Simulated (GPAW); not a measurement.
# FePt3 (Isoferroplatinum): which magnetic order is lowest, part 2 of 2

Does FePt3 (Isoferroplatinum) prefer parallel or opposed moments, or none?

GPAW 26.7.0; PBE; plane waves with GPAW's PAW setups, scalar-relativistic.

So far, largest spin moment in the augmentation sphere (μB): step 2 (start 1: ferro +) 3.15; step 3 (order 2, typed as antiferro q=(0,1/2,1/2) +-) 3.17.

## Step 4: Order 3, typed as antiferro q=(0,0,1/2) +-

Reversing part of the moments tests the sign of the couplings between them.

This order needs a doubled cell of 8 atoms. Its mesh is chosen so that both cells sample the same points.

The input, order3.py:

```python
import json
import numpy as np
from ase import Atoms
from ase.parallel import paropen, parprint
from gpaw import GPAW

atoms = Atoms(['Fe', 'Fe', 'Pt', 'Pt', 'Pt', 'Pt', 'Pt', 'Pt'],
    cell=[[3.864, 0.0, 0.0],
         [0.0, 3.864, 0.0],
         [0.0, 0.0, 7.728]],
    scaled_positions=[[0.0, 0.0, 0.0],
         [0.0, 0.0, 0.5],
         [0.0, 0.5, 0.25],
         [0.0, 0.5, 0.75],
         [0.5, 0.0, 0.25],
         [0.5, 0.0, 0.75],
         [0.5, 0.5, 0.0],
         [0.5, 0.5, 0.5]],
    pbc=True,
    magmoms=[2.8, -2.8, 0.0, 0.0, 0.0, 0.0, 0.0, 0.0])
atoms.calc = GPAW(mode={'name': 'pw', 'ecut': 550},
    xc='PBE',
    kpts={'size': (8, 8, 4), 'gamma': True},
    occupations={'name': 'fermi-dirac', 'width': 0.05},
    convergence={'density': 1e-05, 'energy': 1e-05},
    maxiter=200,
    symmetry={'tolerance': 1e-4},
    txt='order3.txt')
e = atoms.get_potential_energy(force_consistent=True)
res = {'free_energy': e, 'energy_sigma0': atoms.get_potential_energy(), 'fermi_energy': atoms.calc.get_fermi_level()}
res['moments'] = atoms.get_magnetic_moments().tolist()
res['total'] = atoms.get_magnetic_moment()
parprint('site moments (muB):', np.round(res['moments'], 3))
parprint(f"total moment: {res['total']:.3f} muB")
parprint(f'free energy: {e:.6f} eV')
atoms.calc.write('order3.gpw')
with paropen('results.json', 'w') as f:
    json.dump(res, f)
```

The run is started by

```
$ OMP_NUM_THREADS=1 mpirun -n 4 gpaw python order3.py > order3.log
```

The program printed:

```text
site moments (muB): [ 3.203 -3.203  0.     0.     0.     0.     0.154 -0.154]
total moment: -0.000 muB
free energy: -58.268621 eV

--- order3.txt ---
Input parameters:
  mode=PW(ecut=550),
  convergence={'density': 1e-05, 'energy': 1e-05},
  kpts=MonkhorstPack(size=(8, 8, 4), gamma=True),
  maxiter=200,
  occupations=Occupations(name='fermi-dirac', width=0.05),
  symmetry=Symmetry(tolerance=0.0001),
  xc=XC(name='PBE')
[...]
|         46 |         9.846 |     1.000 |         9.846 |     1.000 |
[...]
|         56 |        12.396 |     0.000 |        12.396 |     0.000 |
|         57 |        12.456 |     0.000 |        12.456 |     0.000 |
|         58 |        12.456 |     0.000 |        12.456 |     0.000 |
|        ... |               |           |               |           |
|         71 |        20.531 |     0.000 |        20.531 |     0.000 |

No gap
No difference between direct/indirect transitions

[key lines of the parts left out:]
Free energy:     -58.268621
Converged in 17 steps
dipole moment: (-45.344515, -45.344515, -45.333420)  # |e|*Ang
Fermi level: 11.768
```

Hardware: 4 MPI ranks of Arm Neoverse V1, shared host.

Spin moment in the augmentation sphere by atom:

```csv
atom,spin moment in the augmentation sphere (μB)
Fe1,3.20
Fe2,-3.20
Pt3,0.00
Pt4,0.00
Pt5,0.00
Pt6,0.00
Pt7,0.15
Pt8,-0.15
```

Numbers from this step:

- magnetization: 0 μB
- final state: antiferromagnetic

It lies 72.9 meV a seeded atom under the first start, and its largest moment is 3.20 μB against 3.15 μB.

## Step 5: Order 4, typed as antiferro q=(1/2,1/2,1/2) +-

An opposed order shows whether the pairs that it reverses prefer unlike signs.

This order needs a doubled cell of 8 atoms. Its mesh is chosen so that both cells sample the same points.

The input, order4.py:

```python
import json
import numpy as np
from ase import Atoms
from ase.parallel import paropen, parprint
from gpaw import GPAW

atoms = Atoms(['Fe', 'Fe', 'Pt', 'Pt', 'Pt', 'Pt', 'Pt', 'Pt'],
    cell=[[7.728, 0.0, 0.0],
         [3.864, 3.864, 0.0],
         [3.864, 0.0, 3.864]],
    scaled_positions=[[0.0, 0.0, 0.0],
         [0.5, 0.0, 0.0],
         [0.5, 0.5, 0.5],
         [0.0, 0.5, 0.5],
         [0.0, 0.0, 0.5],
         [0.5, 0.0, 0.5],
         [0.0, 0.5, 0.0],
         [0.5, 0.5, 0.0]],
    pbc=True,
    magmoms=[2.8, -2.8, 0.0, 0.0, 0.0, 0.0, 0.0, 0.0])
atoms.calc = GPAW(mode={'name': 'pw', 'ecut': 550},
    xc='PBE',
    kpts={'size': (4, 8, 8), 'gamma': True},
    occupations={'name': 'fermi-dirac', 'width': 0.05},
    convergence={'density': 1e-05, 'energy': 1e-05},
    maxiter=200,
    symmetry={'tolerance': 1e-4},
    txt='order4.txt')
e = atoms.get_potential_energy(force_consistent=True)
res = {'free_energy': e, 'energy_sigma0': atoms.get_potential_energy(), 'fermi_energy': atoms.calc.get_fermi_level()}
res['moments'] = atoms.get_magnetic_moments().tolist()
res['total'] = atoms.get_magnetic_moment()
parprint('site moments (muB):', np.round(res['moments'], 3))
parprint(f"total moment: {res['total']:.3f} muB")
parprint(f'free energy: {e:.6f} eV')
atoms.calc.write('order4.gpw')
with paropen('results.json', 'w') as f:
    json.dump(res, f)
```

The run is started by

```
$ OMP_NUM_THREADS=1 mpirun -n 4 gpaw python order4.py > order4.log
```

The program printed:

```text
UserWarning: Initial realspace grid (42,30,30) inconsistent with symmetries.
UserWarning: Initial realspace grid (42,30,30) inconsistent with symmetries.
UserWarning: Initial realspace grid (42,30,30) inconsistent with symmetries.
UserWarning: Initial realspace grid (42,30,30) inconsistent with symmetries.
UserWarning: Using symmetrized grid: (42,42,42).

UserWarning: Using symmetrized grid: (42,42,42).

[...]
|         46 |        10.957 |     1.000 |        10.957 |     1.000 |
[...]
|         56 |        12.355 |     0.000 |        12.355 |     0.000 |
|         57 |        12.355 |     0.000 |        12.355 |     0.000 |
|         58 |        12.828 |     0.000 |        12.828 |     0.000 |
|        ... |               |           |               |           |
|         71 |        20.527 |     0.000 |        20.527 |     0.000 |

No gap
No difference between direct/indirect transitions

[key lines of the parts left out:]
Free energy:     -58.092206
Converged in 17 steps
dipole moment: (-189.024603, -45.331628, -45.331628)  # |e|*Ang
Fermi level: 11.750
```

Numbers from this step:

```yaml
magnetization: 0 μB
final_state: antiferromagnetic
largest_moment: 3.252 μB
```

It lies 15.3 meV a seeded atom over the first start, and its largest moment is 3.25 μB against 3.15 μB.

## Step 6: Run 5 (no spin polarisation)

A run without seeds gives the energy of the state without moments.

The input, nospin.py:

```python
import json
import numpy as np
from ase import Atoms
from ase.parallel import paropen, parprint
from gpaw import GPAW

atoms = Atoms(['Fe', 'Pt', 'Pt', 'Pt'],
    cell=[[3.864, 0.0, 0.0],
         [0.0, 3.864, 0.0],
         [0.0, 0.0, 3.864]],
    scaled_positions=[[0.0, 0.0, 0.0],
         [0.0, 0.5, 0.5],
         [0.5, 0.0, 0.5],
         [0.5, 0.5, 0.0]],
    pbc=True)
atoms.calc = GPAW(mode={'name': 'pw', 'ecut': 550},
    xc='PBE',
    kpts={'size': (8, 8, 8), 'gamma': True},
    occupations={'name': 'fermi-dirac', 'width': 0.05},
    convergence={'density': 1e-05, 'energy': 1e-05},
    maxiter=200,
    symmetry={'tolerance': 1e-4},
    txt='nospin.txt')
e = atoms.get_potential_energy(force_consistent=True)
res = {'free_energy': e, 'energy_sigma0': atoms.get_potential_energy(), 'fermi_energy': atoms.calc.get_fermi_level()}
parprint(f'free energy: {e:.6f} eV')
atoms.calc.write('nospin.gpw')
with paropen('results.json', 'w') as f:
    json.dump(res, f)
```

The run is started by

```
$ OMP_NUM_THREADS=1 mpirun -n 4 gpaw python nospin.py > nospin.log
```

The program printed:

```text
free energy: -28.037989 eV

--- nospin.txt ---
Input parameters:
  mode=PW(ecut=550),
  convergence={'density': 1e-05, 'energy': 1e-05},
  kpts=MonkhorstPack(size=(8, 8, 8), gamma=True),
  maxiter=200,
  occupations=Occupations(name='fermi-dirac', width=0.05),
  symmetry=Symmetry(tolerance=0.0001),
  xc=XC(name='PBE')

Diagonalizing LCAO Hamiltonian
Converting LCAO to pw mode
   .--------.
  /|        |
 * |        |
[...]
|        ... |               |           |
|         13 |         5.317 |     2.000 |
|         14 |         5.317 |     2.000 |
|         15 |         5.317 |     2.000 |
|         16 |         8.469 |     2.000 |
[...]
|         26 |        12.094 |     0.000 |
|         27 |        12.210 |     0.000 |
|         28 |        12.210 |     0.000 |
|        ... |               |           |
|         37 |        22.926 |     0.000 |

No gap
No difference between direct/indirect transitions

[key lines of the parts left out:]
Free energy:     -28.037989
Converged in 14 steps
dipole moment: (-22.668353, -22.668353, -22.668353)  # |e|*Ang
Fermi level: 11.605
```

Numbers from this step:

| Item | Value |
| --- | --- |
| final state | non-magnetic (no spin polarisation) |

It lies 1023 meV a seeded atom over the first start.

## Step 7: Ranking

These are free energies at a smearing of 0.05 eV, so its entropy term is in the differences. They are divided by the number of seeded atoms, so that cells of unlike size compare. Wavevectors q in the names are fractions of the reciprocal vectors of the first run's cell.

Orders:

```csv
start,final state,typed order kept,energy over the lowest (meV a seeded atom),largest site moment (μB),net moment (μB a primitive cell),mesh matched
ferro +,ferromagnetic,yes,92.53,3.151,4.222,yes
"antiferro q=(0,1/2,1/2) +-",antiferromagnetic,yes,0,3.173,0,yes
"antiferro q=(0,0,1/2) +-",antiferromagnetic,yes,19.67,3.203,0,yes
"antiferro q=(1/2,1/2,1/2) +-",antiferromagnetic,yes,107.9,3.252,0,yes
no spin polarisation,non-magnetic,-,1116,0,0,yes
```

## Step 8: Summary of results

| Item | Value |
| --- | --- |
| lowest state found | antiferromagnetic (typed antiferro q=(0,1/2,1/2) +-) |
| largest site moment | 3.17 μB |
| next state | antiferromagnetic, 19.7 meV a seeded atom higher |
| energy gained by spin polarisation | 1116 meV a seeded atom |

**Reading.** The lowest state found is antiferromagnetic, reached from the start antiferro q=(0,1/2,1/2) +-, with moments up to 3.17 μB. The next state costs 20 meV a seeded atom. Forming the largest moments gains far more than ordering them, so they should outlast the ordering temperature. This is the lowest of 5 finished starts, no proof of the ground state.

[Logs and program files are shortened in this print: banners, set-up blocks, solver, clock and traceback lines can be left out without a mark of their own.]

[Logs are printed without paths, hosts, clocks, repeated set-up lines and the standing remarks that a program may print on its own settings, such as how far it seeks lower states.]

[Hosts, paths, dates, database ids (printed as entryN), source tags and the programs' standing remarks are cut or masked in the printed files.]

[Where a cell is said to come from a database of computed structures, the database is the Materials Project.]
